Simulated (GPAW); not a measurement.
## CaCu2S2: what the settings do to the optical spectrum

Aim: to see which settings the spectrum of CaCu2S2 depends on, and what each costs.

Program: GPAW 26.7.0. Level of theory: DFT, LDA, plane-wave PAW (GPAW data sets), scalar-relativistic, RPA, optical limit. Results are calculated unless marked as measured.

## (1) Set-up

Symmetry: P-3m1, No. 164, trigonal system. The conventional cell has a = 3.940 Å, b = 3.940 Å, c = 6.523 Å, α = 90.00°, β = 90.00°, γ = 120.00°. Cu has 4 S at 2.41 Å nearest. Nearest to Ca lie 6 S at 2.81 Å. S has 4 Cu at 2.41 Å and 3 Ca at 2.81 Å nearest. Farther neighbours and most contacts between anions are not listed.

Coordinates:

```cif
data_structure
_symmetry_space_group_name_H-M 'P 1'
_symmetry_Int_Tables_number 1
_cell_length_a 3.9400
_cell_length_b 3.9400
_cell_length_c 6.5230
_cell_angle_alpha 90.000
_cell_angle_beta 90.000
_cell_angle_gamma 120.000
_cell_volume 87.69
loop_
_atom_site_label
_atom_site_type_symbol
_atom_site_fract_x
_atom_site_fract_y
_atom_site_fract_z
_atom_site_occupancy
Cu1 Cu 0.66667 0.33333 0.62351 1
Cu2 Cu 0.33333 0.66667 0.37649 1
Ca3 Ca 0.00000 0.00000 0.00000 1
S4 S 0.66667 0.33333 0.25370 1
S5 S 0.33333 0.66667 0.74630 1
```

## (2) Ground state

First the ground state: is it a metal or has it a gap?

This step: DFT, LDA, plane-wave PAW (GPAW data sets), scalar-relativistic, ground state (GPAW 26.7.0).

gs.py

```python
from ase import Atoms
from ase.dft.bandgap import bandgap
from gpaw import GPAW, PW, FermiDirac

atoms = Atoms(['Cu', 'Cu', 'Ca', 'S', 'S'],
              cell=[[3.939999960606, 0.000000000000, 0.000000000000],
                    [-1.969999980303, 3.412140056795, 0.000000000000],
                    [0.000000000000, 0.000000000000, 6.523000000000]],
              scaled_positions=[[0.666666666667, 0.333333333333, 0.623510000000],
                                [0.333333333333, 0.666666666667, 0.376490000000],
                                [0.000000000000, 0.000000000000, 0.000000000000],
                                [0.666666666667, 0.333333333333, 0.253700000000],
                                [0.333333333333, 0.666666666667, 0.746300000000]],
              pbc=[True, True, True])
atoms.calc = GPAW(mode=PW(500), xc='LDA', kpts={'size': (9, 9, 4), 'gamma': True},
                  occupations=FermiDirac(0.05), maxiter=150, txt='gs.txt')
print('energy (eV)', atoms.get_potential_energy())
print('Fermi level (eV)', atoms.calc.get_fermi_level())
print('valence electrons', atoms.calc.get_number_of_electrons())
print('gap (eV)', bandgap(atoms.calc, output=None)[0])
print('direct gap (eV)', bandgap(atoms.calc, direct=True, output=None)[0])
atoms.calc.write('gs.gpw')
```

Run with:

```sh
$ OMP_NUM_THREADS=1 python gs.py
```

Numbers of over 12 decimals in the logs are rounded to 6 here.

The log of the run:

```text
__  _  _
 | _ |_)|_||  |
 |__||  | ||/\| - 26.7.0

Versions:
  Python: 3.12.14
  ASE:    3.29.0
  Numpy:  2.5.5
  Scipy:  1.18.1
  Libxc:  7.0.0

Input parameters:
  mode=PW(ecut=500.0),
  kpts=MonkhorstPack(size=(9, 9, 4), gamma=True),
  maxiter=150,
  occupations=Occupations(name='fermi-dirac', width=0.05, fixmagmom=False),
  xc=XC(name='LDA')

Diagonalizing LCAO Hamiltonian
Converting LCAO to pw mode

         S
[...]
|         14 |         4.230 |     2.000 |
|         15 |         4.421 |     2.000 |
[...]
|         29 |        12.272 |     0.000 |
|         30 |        12.272 |     0.000 |

Gap: 0.970 eV
Transition (v -> c):
  (s=0, k=0, n=21, [0.00, 0.00, 0.00]) -> (s=0, k=0, n=22, [0.00, 0.00, 0.00])
No difference between direct/indirect transitions

--- standard output ---
energy (eV) -25.924119
Fermi level (eV) 6.728995
valence electrons 44.0
gap (eV) 0.970265
direct gap (eV) 0.970265
[key lines of the parts left out:]
Converged in 10 steps
Free energy:     -25.924119
dipole moment: (-6.521617, -11.295772, -21.594166)  # |e|*Ang
```

Wall time 57 s (1 thread of Arm Neoverse V2, shared host); peak memory 0.22 GiB.

Read-outs, printed or worked out from the files:

```
energy                 : -25.92 eV
Fermi energy           : 6.729 eV
gap on the k-mesh      : 0.9703 eV
direct gap on the mesh : 0.9703 eV
electrons              : 44
```

There is a gap, 0.97 eV on this mesh (points off the mesh can give less), so no carriers' term is needed.

## (3) Bands for the response

At the fixed density, many empty bands are solved on the mesh of the response, since the spectrum sums over them.

This step: DFT, LDA, plane-wave PAW (GPAW data sets), scalar-relativistic, bands at fixed density (GPAW 26.7.0).

nscf.py

```python
from ase.dft.bandgap import bandgap
from gpaw import GPAW, FermiDirac

calc = GPAW('gs.gpw').fixed_density(kpts={'size': (12, 12, 6), 'gamma': True}, nbands=58, convergence={'bands': 52},
                                    occupations=FermiDirac(0.001), txt='nscf.txt')
print('gap (eV)', bandgap(calc, output=None)[0])
print('direct gap (eV)', bandgap(calc, direct=True, output=None)[0])
print('top band over the Fermi level (eV)', min(calc.get_eigenvalues(kpt=k)[51] for k in range(len(calc.get_ibz_k_points()))) - calc.get_fermi_level())
calc.write('full.gpw', mode='all')
```

Run with:

```sh
$ OMP_NUM_THREADS=1 python nscf.py
```

The log of the run:

```text
Diagonalizing LCAO Hamiltonian
Converting LCAO to pw mode
convergence criteria:
- Maximum integral of absolute [eigenst]ate change: 4e-08 eV^2 / valence electron
maximum number of iterations: 150

SCF iterations
|iter     |      energy | eigst |  dens |
|iter:   1||             | +3.20 |       |
|iter:   2||             | +2.12 |       |
|iter:   3||             | +1.19 |       |
[...]
|iter:  12||             | -6.68 |       |
|iter:  13||             | -7.27 |       |
|iter:  14||             | -7.74c|       |
SCF steps: 14
  __  _  _
 | _ |_)|_||  |
 |__||  | ||/\| - 26.7.0

Versions:
  Python: 3.12.14
  ASE:    3.29.0
  Numpy:  2.5.5
  Scipy:  1.18.1
  Libxc:  7.0.0

Input parameters:
  mode=PW(ecut=500.0),
  convergence={'bands': 52},
  gpts=array([21, 21, 35]),
  kpts=MonkhorstPack(size=(12, 12, 6), gamma=True),
  maxiter=150,
  nbands=58,
  occupations=Occupations(name='fermi-dirac', width=0.001, fixmagmom=False),
  parallel={},
  xc=XC(name='LDA')

--- standard output ---
gap (eV) 0.970265
direct gap (eV) 0.970265
top band over the Fermi level (eV) 18.923675
```

It took 4.8 min on 1 thread; peak memory 0.44 GiB.

## (4) Dielectric function, RPA

Transitions between filled and empty bands, summed over the zone, give the optical response, so mesh, band count and broadening shape it.

The induced potential is part of this response.

This step: DFT, LDA, plane-wave PAW (GPAW data sets), scalar-relativistic, RPA, optical limit (GPAW 26.7.0).

df.py

```python
from gpaw.response.df import DielectricFunction

df = DielectricFunction('full.gpw', frequencies={'type': 'nonlinear', 'domega0': 0.03, 'omega2': 8},
                        ecut=30,
                        eta=0.1,
                        nbands=52,
                        txt='df.txt')
for direction in ['x', 'z']:
    df.get_dielectric_function(xc='RPA', direction=direction, filename=f'df_{direction}.csv')
```

Run with:

```sh
$ OMP_NUM_THREADS=1 python df.py
```

The log of the run:

```text
Using integrator: PointIntegrator
NonLinearFrequencyDescriptor(from 0.000 to 61.537 eV, 491 points)
Nonperiodic BCs:  [False False False]
Using integrator: PointIntegrator
NonLinearFrequencyDescriptor(from 0.000 to 61.537 eV, 491 points)
Nonperiodic BCs:  [False False False]

Calculating chi0 body with:
    Ground state adapter containing:
    Number of spins: 1
    Number of kpoints: 864
    Number of irreducible kpoints: 100
    Number of completely occupied states: 22
    Number of partially occupied states: 22

    Linear response parametrization:
    q_c: [0.0, 0.0, 0.0]
[...]
Calculating chi0 optical extensions with:
    Ground state adapter containing:
    Number of spins: 1
    Number of kpoints: 864
    Number of irreducible kpoints: 100
    Number of completely occupied states: 22
    Number of partially occupied states: 22

    Linear response parametrization:
    Number of frequency points: 491
    Planewave cutoff: 30.0
    Number of bands: 52
    Number of planewaves: 35
    Broadening (eta): 0.1
Integrating chi0 head and wings.

Symmetries of q_c:
    Direct symmetries (Uq -> q): 12
    Indirect symmetries (TUq -> q): 0
In total 12 allowed symmetries.

100 groups of equivalent kpoints. 88.425926% reduction.

Integral kind: spectral function wings
```

Run time: 46 s. Hardware: 1 thread; peak memory 0.31 GiB.

Read-outs, printed or worked out from the files:

- electronic dielectric constant ε∞, mean over x, y and z (by symmetry where fewer were run): 8.435

Sum at mesh points, not converged in k; values under the direct gap are tails of Lorentzian lines. Im ε against photon energy; read off at these points:

| photon energy (eV) | E ∥ x | E ∥ z |
| --- | --- | --- |
| 0.00 | 0 | 0 |
| 0.50 | 0.101 | 0.0849 |
| 1.00 | 0.944 | 0.503 |
| 1.50 | 1.70 | 1.83 |
| 2.00 | 2.42 | 2.39 |
| 2.50 | 5.33 | 3.54 |
| 3.00 | 7.67 | 11.3 |
| 3.50 | 8.79 | 8.01 |
| 4.00 | 7.34 | 7.24 |
| 4.50 | 6.94 | 7.08 |
| 4.56 | 7.08 | 7.03 |
| 5.00 | 5.38 | 5.98 |
| 5.50 | 4.93 | 5.52 |
| 6.00 | 6.73 | 5.56 |
| 6.50 | 6.80 | 6.09 |
| 6.93 | 7.08 | 7.20 |
| 7.00 | 6.95 | 7.21 |
| 7.50 | 5.13 | 4.38 |
| 8.00 | 5.52 | 4.76 |
| 8.50 | 4.64 | 4.32 |
| 9.00 | 4.39 | 3.75 |
| 9.50 | 2.97 | 3.14 |
| 10.00 | 2.12 | 2.30 |
| 10.50 | 1.85 | 1.94 |
| 11.00 | 1.63 | 1.75 |
| 11.50 | 1.73 | 1.84 |
| 12.00 | 1.58 | 1.66 |
| 12.50 | 1.53 | 1.58 |
| 13.00 | 1.19 | 1.45 |
| 13.50 | 1.10 | 1.14 |
| 14.00 | 0.958 | 1.04 |
| 14.50 | 0.821 | 0.875 |
| 15.00 | 0.660 | 0.826 |
| 15.50 | 0.631 | 0.880 |
| 16.00 | 0.698 | 0.966 |
| 16.50 | 0.669 | 1.02 |
| 17.00 | 0.642 | 0.956 |
| 17.50 | 0.601 | 0.833 |
| 18.00 | 0.598 | 0.622 |
| 18.50 | 0.693 | 0.579 |

The most distinct maxima of the Im ε (E ∥ x) lie at 3.47 and 6.93 eV, the highest at 3.47 eV. 

## (5) Bootstrap kernel with scissors of 1 eV

A long-range kernel whose strength is iterated with ε.

This step: DFT, LDA, plane-wave PAW (GPAW data sets), scalar-relativistic, linear-response TDDFT with the bootstrap kernel, optical limit (GPAW 26.7.0).

df.py

```python
from gpaw.response.df import DielectricFunction

df = DielectricFunction('full.gpw', frequencies={'type': 'nonlinear', 'domega0': 0.03, 'omega2': 8},
                        ecut=30,
                        eta=0.1,
                        nbands=52,
                        eshift=1,
                        txt='df.txt')
for direction in ['x']:
    df.get_dielectric_function(xc='Bootstrap', direction=direction, filename=f'df_{direction}.csv')
```

Run with:

```sh
$ OMP_NUM_THREADS=1 python df.py
```

The log of the run:

```text
Using integrator: PointIntegrator
NonLinearFrequencyDescriptor(from 0.000 to 61.537 eV, 491 points)
Nonperiodic BCs:  [False False False]
Using integrator: PointIntegrator
NonLinearFrequencyDescriptor(from 0.000 to 61.537 eV, 491 points)
Nonperiodic BCs:  [False False False]

Calculating chi0 body with:
    Ground state adapter containing:
    Number of spins: 1
    Number of kpoints: 864
    Number of irreducible kpoints: 100
    Number of completely occupied states: 22
    Number of partially occupied states: 22

    Linear response parametrization:
    q_c: [0.0, 0.0, 0.0]
[...]
Calculating chi0 optical extensions with:
    Ground state adapter containing:
    Number of spins: 1
    Number of kpoints: 864
    Number of irreducible kpoints: 100
    Number of completely occupied states: 22
    Number of partially occupied states: 22

    Linear response parametrization:
    Number of frequency points: 491
    Planewave cutoff: 30.0
    Number of bands: 52
    Number of planewaves: 35
    Broadening (eta): 0.1
Integrating chi0 head and wings.

Symmetries of q_c:
    Direct symmetries (Uq -> q): 12
    Indirect symmetries (TUq -> q): 0
In total 12 allowed symmetries.

100 groups of equivalent kpoints. 88.425926% reduction.

Integral kind: spectral function wings
```

Elapsed: 48 s, on 1 thread; peak memory 0.32 GiB.

Numbers from this step:

```
electronic dielectric constant ε∞ along x : 7.749
main peak of Im epsilon, first axis       : 4.434 eV
```

The runs together. Im ε against photon energy; read off at these points:

| photon energy (eV) | base run | bootstrap kernel with scissors of 1 eV |
| --- | --- | --- |
| 0.00 | 0 | 0 |
| 0.50 | 0.101 | 0.0353 |
| 1.00 | 0.944 | 0.0831 |
| 1.50 | 1.70 | 0.189 |
| 2.00 | 2.42 | 1.31 |
| 2.50 | 5.33 | 2.39 |
| 3.00 | 7.67 | 3.61 |
| 3.50 | 8.79 | 8.18 |
| 4.00 | 7.34 | 10.1 |
| 4.42 | 6.51 | 10.5 |
| 4.50 | 6.94 | 10.3 |
| 4.56 | 7.08 | 9.84 |
| 5.00 | 5.38 | 8.01 |
| 5.50 | 4.93 | 7.52 |
| 6.00 | 6.73 | 5.55 |
| 6.50 | 6.80 | 5.36 |
| 6.93 | 7.08 | 7.05 |
| 7.00 | 6.95 | 7.18 |
| 7.50 | 5.13 | 6.89 |
| 8.00 | 5.52 | 6.59 |
| 8.50 | 4.64 | 4.85 |
| 9.00 | 4.39 | 5.22 |
| 9.50 | 2.97 | 4.29 |
| 10.00 | 2.12 | 3.94 |
| 10.50 | 1.85 | 2.65 |
| 11.00 | 1.63 | 1.94 |
| 11.50 | 1.73 | 1.72 |
| 12.00 | 1.58 | 1.53 |
| 12.50 | 1.53 | 1.64 |
| 13.00 | 1.19 | 1.51 |
| 13.50 | 1.10 | 1.44 |
| 14.00 | 0.958 | 1.14 |
| 14.50 | 0.821 | 1.05 |
| 15.00 | 0.660 | 0.915 |
| 15.50 | 0.631 | 0.788 |
| 16.00 | 0.698 | 0.636 |
| 16.50 | 0.669 | 0.617 |
| 17.00 | 0.642 | 0.684 |
| 17.50 | 0.601 | 0.656 |
| 18.00 | 0.598 | 0.630 |
| 18.50 | 0.693 | 0.590 |

ε∞ along x goes from 8.41 to 7.75, at about the same cost with the bands' step included (this step alone took 48 s, against 46 s). Kernel and scissors change together here, so their effects are mixed. The two runs hold different numbers of directions, so their times don't compare closely.

## (6) Fewer bands

Against step 4, at the same geometry, the band count changes.

How many empty bands does the window need?

This step: DFT, LDA, plane-wave PAW (GPAW data sets), scalar-relativistic, RPA, optical limit (GPAW 26.7.0).

df.py

```python
from gpaw.response.df import DielectricFunction

df = DielectricFunction('full.gpw', frequencies={'type': 'nonlinear', 'domega0': 0.03, 'omega2': 8},
                        ecut=30,
                        eta=0.1,
                        nbands=32,
                        txt='df.txt')
for direction in ['x']:
    df.get_dielectric_function(xc='RPA', direction=direction, filename=f'df_{direction}.csv')
```

Run with:

```sh
$ OMP_NUM_THREADS=1 python df.py
```

The log of the run:

```text
Using integrator: PointIntegrator
NonLinearFrequencyDescriptor(from 0.000 to 48.709 eV, 462 points)
Nonperiodic BCs:  [False False False]
Using integrator: PointIntegrator
NonLinearFrequencyDescriptor(from 0.000 to 48.709 eV, 462 points)
Nonperiodic BCs:  [False False False]

Calculating chi0 body with:
    Ground state adapter containing:
    Number of spins: 1
    Number of kpoints: 864
    Number of irreducible kpoints: 100
    Number of completely occupied states: 22
    Number of partially occupied states: 22

    Linear response parametrization:
    q_c: [0.0, 0.0, 0.0]
[...]
Calculating chi0 optical extensions with:
    Ground state adapter containing:
    Number of spins: 1
    Number of kpoints: 864
    Number of irreducible kpoints: 100
    Number of completely occupied states: 22
    Number of partially occupied states: 22

    Linear response parametrization:
    Number of frequency points: 462
    Planewave cutoff: 30.0
    Number of bands: 32
    Number of planewaves: 35
    Broadening (eta): 0.1
Integrating chi0 head and wings.

Symmetries of q_c:
    Direct symmetries (Uq -> q): 12
    Indirect symmetries (TUq -> q): 0
In total 12 allowed symmetries.

100 groups of equivalent kpoints. 88.425926% reduction.

Integral kind: spectral function wings
```

Elapsed: 22 s, on 1 thread; peak memory 0.31 GiB.

This step gave:

```
electronic dielectric constant ε∞ along x : 8.094
```

The runs together. Table of Im ε by photon energy; read off at these points:

| photon energy (eV) | base run | fewer bands |
| --- | --- | --- |
| 0.00 | 0 | 0 |
| 0.50 | 0.101 | 0.100 |
| 1.00 | 0.944 | 0.941 |
| 1.50 | 1.70 | 1.69 |
| 2.00 | 2.42 | 2.41 |
| 2.50 | 5.33 | 5.28 |
| 3.00 | 7.67 | 7.62 |
| 3.50 | 8.79 | 8.74 |
| 4.00 | 7.34 | 7.32 |
| 4.50 | 6.94 | 6.94 |
| 4.56 | 7.08 | 7.09 |
| 5.00 | 5.38 | 5.40 |
| 5.50 | 4.93 | 4.93 |
| 6.00 | 6.73 | 6.71 |
| 6.50 | 6.80 | 6.88 |
| 6.93 | 7.08 | 7.26 |
| 7.00 | 6.95 | 7.16 |
| 7.50 | 5.13 | 5.30 |
| 8.00 | 5.52 | 5.53 |
| 8.50 | 4.64 | - |
| 9.00 | 4.39 | - |
| 9.50 | 2.97 | - |
| 10.00 | 2.12 | - |
| 10.50 | 1.85 | - |
| 11.00 | 1.63 | - |
| 11.50 | 1.73 | - |
| 12.00 | 1.58 | - |
| 12.50 | 1.53 | - |
| 13.00 | 1.19 | - |
| 13.50 | 1.10 | - |
| 14.00 | 0.958 | - |
| 14.50 | 0.821 | - |
| 15.00 | 0.660 | - |
| 15.50 | 0.631 | - |
| 16.00 | 0.698 | - |
| 16.50 | 0.669 | - |
| 17.00 | 0.642 | - |
| 17.50 | 0.601 | - |
| 18.00 | 0.598 | - |
| 18.50 | 0.693 | - |

ε∞ along x goes from 8.41 to 8.09, at about the same cost with the bands' step included (this step alone took 22 s, against 46 s). The two runs hold different numbers of directions, so their times don't compare closely.

## (7) Broadening, 0.3 eV

The broadening is typed; it stands in for lifetimes and for the finite mesh, and it sets peak heights.

Edit df.py of step 6 so:

```diff
@@ -4,4 +4,4 @@
                         ecut=30,
-                        eta=0.1,
-                        nbands=32,
+                        eta=0.3,
+                        nbands=52,
                         txt='df.txt')
```

Run with:

```sh
$ OMP_NUM_THREADS=1 python df.py
```

The log of the run:

```text
Using integrator: PointIntegrator
NonLinearFrequencyDescriptor(from 0.000 to 61.537 eV, 491 points)
Nonperiodic BCs:  [False False False]
Using integrator: PointIntegrator
NonLinearFrequencyDescriptor(from 0.000 to 61.537 eV, 491 points)
Nonperiodic BCs:  [False False False]

Calculating chi0 body with:
    Ground state adapter containing:
    Number of spins: 1
    Number of kpoints: 864
    Number of irreducible kpoints: 100
    Number of completely occupied states: 22
    Number of partially occupied states: 22

    Linear response parametrization:
    q_c: [0.0, 0.0, 0.0]
[...]
Calculating chi0 optical extensions with:
    Ground state adapter containing:
    Number of spins: 1
    Number of kpoints: 864
    Number of irreducible kpoints: 100
    Number of completely occupied states: 22
    Number of partially occupied states: 22

    Linear response parametrization:
    Number of frequency points: 491
    Planewave cutoff: 30.0
    Number of bands: 52
    Number of planewaves: 35
    Broadening (eta): 0.3
Integrating chi0 head and wings.

Symmetries of q_c:
    Direct symmetries (Uq -> q): 12
    Indirect symmetries (TUq -> q): 0
In total 12 allowed symmetries.

100 groups of equivalent kpoints. 88.425926% reduction.

Integral kind: spectral function wings
```

It took 50 s on 1 thread; peak memory 0.31 GiB.

This step gave:

```
electronic dielectric constant ε∞ along x : 8.349
```

The runs together. Im ε against photon energy; read off at these points:

| photon energy (eV) | base run | broadening, 0.3 eV |
| --- | --- | --- |
| 0.00 | 0 | 0 |
| 0.50 | 0.101 | 0.266 |
| 1.00 | 0.944 | 0.832 |
| 1.50 | 1.70 | 1.63 |
| 2.00 | 2.42 | 2.69 |
| 2.50 | 5.33 | 4.84 |
| 3.00 | 7.67 | 6.80 |
| 3.50 | 8.79 | 7.49 |
| 4.00 | 7.34 | 6.90 |
| 4.50 | 6.94 | 6.41 |
| 4.56 | 7.08 | 6.39 |
| 5.00 | 5.38 | 5.61 |
| 5.50 | 4.93 | 5.22 |
| 6.00 | 6.73 | 6.02 |
| 6.50 | 6.80 | 6.28 |
| 6.93 | 7.08 | 6.23 |
| 7.00 | 6.95 | 6.14 |
| 7.50 | 5.13 | 5.25 |
| 8.00 | 5.52 | 5.07 |
| 8.50 | 4.64 | 4.59 |
| 9.00 | 4.39 | 4.05 |
| 9.50 | 2.97 | 3.05 |
| 10.00 | 2.12 | 2.31 |
| 10.50 | 1.85 | 1.97 |
| 11.00 | 1.63 | 1.75 |
| 11.50 | 1.73 | 1.70 |
| 12.00 | 1.58 | 1.59 |
| 12.50 | 1.53 | 1.48 |
| 13.00 | 1.19 | 1.25 |
| 13.50 | 1.10 | 1.12 |
| 14.00 | 0.958 | 0.987 |
| 14.50 | 0.821 | 0.852 |
| 15.00 | 0.660 | 0.731 |
| 15.50 | 0.631 | 0.693 |
| 16.00 | 0.698 | 0.706 |
| 16.50 | 0.669 | 0.686 |
| 17.00 | 0.642 | 0.658 |
| 17.50 | 0.601 | 0.622 |
| 18.00 | 0.598 | 0.618 |
| 18.50 | 0.693 | 0.645 |

ε∞ along x goes from 8.41 to 8.35, at about the same cost with the bands' step included (this step alone took 50 s, against 46 s). The two runs hold different numbers of directions, so their times don't compare closely.

(Part 1 of 2 ends here.)

[Machine, clock and banner lines and Python warnings are left out of the logs.]

[Logs are printed without paths, hosts, clocks, repeated set-up lines and the standing remarks that a program may print on its own settings, such as how far it seeks lower states.]

[Hosts, paths, dates, database ids (printed as entryN), source tags and the programs' standing remarks are cut or masked in the printed files.]
